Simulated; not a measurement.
# GdRu2: parallel and opposed starts, part 2 of 2

Aim: find out whether GdRu2 carries moments, and which collinear order costs least.

Plane-wave spin-polarised DFT; first run at PBEsol with U = 6 eV on Gd f; each input names its own settings.

So far, largest site moment (μB): step 2 (start 1: ferro ++) 7.12; step 3 (start 2: antiferro +−) 7.08; step 4 (order 3, typed as antiferro q=(1/2,1/2,1/2) +−+−) 7.08.

In doubt: couplings from runs with rigid moments are approximate, which bears on exchange couplings and what follows from them.

## 5. Start 4: antiferro q=(0,1/2,1/2) +−+−

Level of this step: PBEsol with U = 6 eV on Gd f; plane-wave spin-polarised DFT, collinear, default PAW files, self-consistent single point.

The density is converged from the given moments; the state reached depends on that start.

The cell is doubled to 12 atoms to hold this order.

This run holds the same structure in another cell (a 10.661 → 5.331 Å, b 9.228 → 10.661 Å, α 33.6 → 30.1°, β 30.1 → 54.8°, γ 30.1 → 60.1°).

The input, input.yaml:

```yaml
crystal:
  lattice:
    - [2.6698166534, 1.5414193635, 4.3487462335]
    - [-5.3396333068, 3.082838727, 8.697492467]
    - [-2.6698166534, -1.5414193635, 8.697492467]
  atoms:
    - { symbol: Gd, position: [0.37505074, 0.0, 0.37505074], spin: 7.0 }
    - { symbol: Gd, position: [0.37505074, 0.5, 0.37505074], spin: -7.0 }
    - { symbol: Gd, position: [0.62500757, 0.0, 0.62500757], spin: 7.0 }
    - { symbol: Gd, position: [0.62500757, 0.5, 0.62500757], spin: -7.0 }
    - { symbol: Ru, position: [0.99999588, 0.0, 0.99999588] }
    - { symbol: Ru, position: [0.99999588, 0.5, 0.99999588] }
    - { symbol: Ru, position: [4.895e-05, 0.750022405, 0.50000414] }
    - { symbol: Ru, position: [4.895e-05, 0.250022405, 0.50000414] }
    - { symbol: Ru, position: [0.50000414, 0.0, 4.895e-05] }
    - { symbol: Ru, position: [0.50000414, 0.5, 4.895e-05] }
    - { symbol: Ru, position: [4.895e-05, 0.249977595, 4.895e-05] }
    - { symbol: Ru, position: [4.895e-05, 0.749977595, 4.895e-05] }
magnetization:
  spin_polarized: true
kpoints:
  mp_grid: { grid: [8, 4, 8] }
hamiltonian:
  xc: pbesol
  hubbard:
    sites: [{ species: Gd, l: f, u_eff: 6.0 }]
    projectors: ortho-atomic
scf:
  occupations: { method: fermi_dirac, width: 0.05 }
  lower_state_search: "off"
checkpoint:
  write: ground.run
  compress: false
  write_wavefunctions: false
  write_every: 100000
```

Run with:

```console
> dft run input.yaml --threads 4 --pin off --max-ram 8192MiB --backend cpu --events-out ev --progress --plain --runs-dir out
```

Numbers of over 12 decimals in the logs are rounded to 6 here.

The program printed:

```text
[...]
Crystal: 12 atoms, lattice volume = 214.757 Å³
Basis set: ecut = 420 eV, 4185 PW (Γ), FFT grids on a1, a2−a3, −a1+a3
Bands: 137, of which v1, the nominal top of the filled ones, is band 100 counted from 1 (99 counted from 0)
Symmetry: 2 space group operations
[...]
k-points: 86 of 256 (time reversal used)
[...]
Free energy (F): -83445.336982 eV
[...]
Internal energy: -83445.215983 eV  (E = F + TS)
E sigma→0 (E₀):  -83445.276482 eV
Entropy (-TS):   -0.120999 eV (-10.083 meV/atom)
Fermi energy:    19.018614 eV
[...]
Occupation matrices written to <dir>
[key lines of the parts left out:]
SCF converged after 15 iterations
Magnetization: 0.0000 μB (100.0000 up, 100.0000 down)
```

Elapsed: 1.8 min, on 4 threads of Arm Neoverse V2, shared host; peak memory 3.6 GiB.

The run ends antiferromagnetic, with moments up to 7.08 μB, 5.26 meV an atom above the first run in free energy.

## 6. Order 5, typed as antiferro q=(0,1/2,1/2) +−−+

A self-consistent run from these starting moments shows which magnetic state they lead to.

The cell is doubled to 12 atoms to hold this order.

input.yaml: that of step 5 with these lines changed.

```diff
@@ -8,4 +8,4 @@
     - { symbol: Gd, position: [0.37505074, 0.5, 0.37505074], spin: -7.0 }
-    - { symbol: Gd, position: [0.62500757, 0.0, 0.62500757], spin: 7.0 }
-    - { symbol: Gd, position: [0.62500757, 0.5, 0.62500757], spin: -7.0 }
+    - { symbol: Gd, position: [0.62500757, 0.0, 0.62500757], spin: -7.0 }
+    - { symbol: Gd, position: [0.62500757, 0.5, 0.62500757], spin: 7.0 }
     - { symbol: Ru, position: [0.99999588, 0.0, 0.99999588] }
```

The program printed:

```text
[...]
Crystal: 12 atoms, lattice volume = 214.757 Å³
Basis set: ecut = 420 eV, 4185 PW (Γ), FFT grids on a1, a2−a3, −a1+a3
Bands: 137, of which v1, the nominal top of the filled ones, is band 100 counted from 1 (99 counted from 0)
Symmetry: 2 space group operations
[...]
k-points: 86 of 256 (time reversal used)
[...]
Free energy (F): -83445.336862 eV
[...]
Internal energy: -83445.215848 eV  (E = F + TS)
E sigma→0 (E₀):  -83445.276355 eV
Entropy (-TS):   -0.121014 eV (-10.084 meV/atom)
Fermi energy:    19.018611 eV
[...]
Occupation matrices written to <dir>
[key lines of the parts left out:]
SCF converged after 15 iterations
Magnetization: 0.0000 μB (100.0000 up, 100.0000 down)
```

Elapsed: 1.8 min, on 4 threads; peak memory 3.6 GiB.

The run ends antiferromagnetic, with moments up to 7.08 μB, 5.27 meV an atom above the first run in free energy.

## 7. Energies of the orders

Lowest of the starts tried; no proof of the ground state. Ranking, by row:

```
                   typed order        final state  order kept  energy over the lowest (meV an atom)  energy (meV a magnetic atom)  largest moment (μB)  net moment (μB a cell)  atoms
                      ferro ++      ferromagnetic         yes                                     0                             0                7.115                    13.5      6
antiferro q=(1/2,1/2,1/2) +-+-  antiferromagnetic         yes                                 4.887                         14.66                 7.08                       0     12
  antiferro q=(0,1/2,1/2) +-+-  antiferromagnetic         yes                                 5.258                         15.77                 7.08                       0     12
  antiferro q=(0,1/2,1/2) +--+  antiferromagnetic         yes                                 5.268                          15.8                 7.08                       0     12
                  antiferro +-  antiferromagnetic         yes                                 5.932                          17.8                7.076                       0      6
```

## 8. Check by the couplings

Couplings from a run on the lowest state (rigid moments), the nearest shells, then any above a tenth of the largest J:

```
 pair  distance (Å)  mean J (meV)  range within the shell (meV)
Gd–Gd          3.26          1.17                             0
Gd–Gd          3.27          1.15                             0
Gd–Gd          5.33         0.105                             0
Gd–Gd          5.34         0.104                             0
Gd–Gd          6.25         0.117                             0
Gd–Gd          6.26         0.117                             0
Gd–Gd          7.55        0.0147                             0
Gd–Gd          8.21      -0.00527                             0
```

With E = −Σ J e·e over ordered pairs, summed pair by pair out to 11.17 Å, the orders cost (meV a magnetic atom):

```
                   typed order  self-consistent  from the couplings
                      ferro ++              0.0                 0.0
antiferro q=(1/2,1/2,1/2) +-+-             14.7                 8.6
  antiferro q=(0,1/2,1/2) +-+-             15.8                 7.0
  antiferro q=(0,1/2,1/2) +--+             15.8                 7.1
                  antiferro +-             17.8                11.5
```

## 9. Results

| Property | Result |
| --- | --- |
| lowest state found | ferromagnetic (typed ferro ++) |
| largest site moment in that state | 7.12 μB |
| net moment a cell in that state | 13.5 μB |
| next state | antiferromagnetic, 14.7 meV a magnetic atom higher |

**Reading.** Of the runs that finished, the ferromagnetic state from the start «ferro ++» lies lowest, with moments up to 7.12 μB, 15 meV a magnetic atom below the next, an antiferromagnetic state. The moments on Gd change by no more than 1 % between the orders, so they keep their size. The couplings rank the orders otherwise than the self-consistent runs; why was not tested.

What this leaves open: Only free energies at a smearing of 0.05 eV are compared; with states at the Fermi level the differences shift at zero width. Only 5 distinct collinear end states were compared; further patterns, canted and longer-period orders are not in the ranking. The cell is a computed entry of a database, at its computed volume; whether it is the phase that this substance takes at low temperature was not checked, so the results belong to this structure alone. The program's own search for lower states was off in the run that this rests on. The 4f shell is half filled, so it carries no orbital moment to first order.

[Logs and program files are shortened in this print: banners, set-up blocks, solver, clock and traceback lines can be left out without a mark of their own.]

[Logs are printed without paths, hosts, clocks, repeated set-up lines and the standing remarks that a program may print on its own settings, such as how far it seeks lower states.]

[Hosts, paths, dates, database ids (printed as entryN), source tags and the programs' standing remarks are cut or masked in the printed files.]

[Where a cell is said to come from a database of computed structures, the database is the Materials Project.]
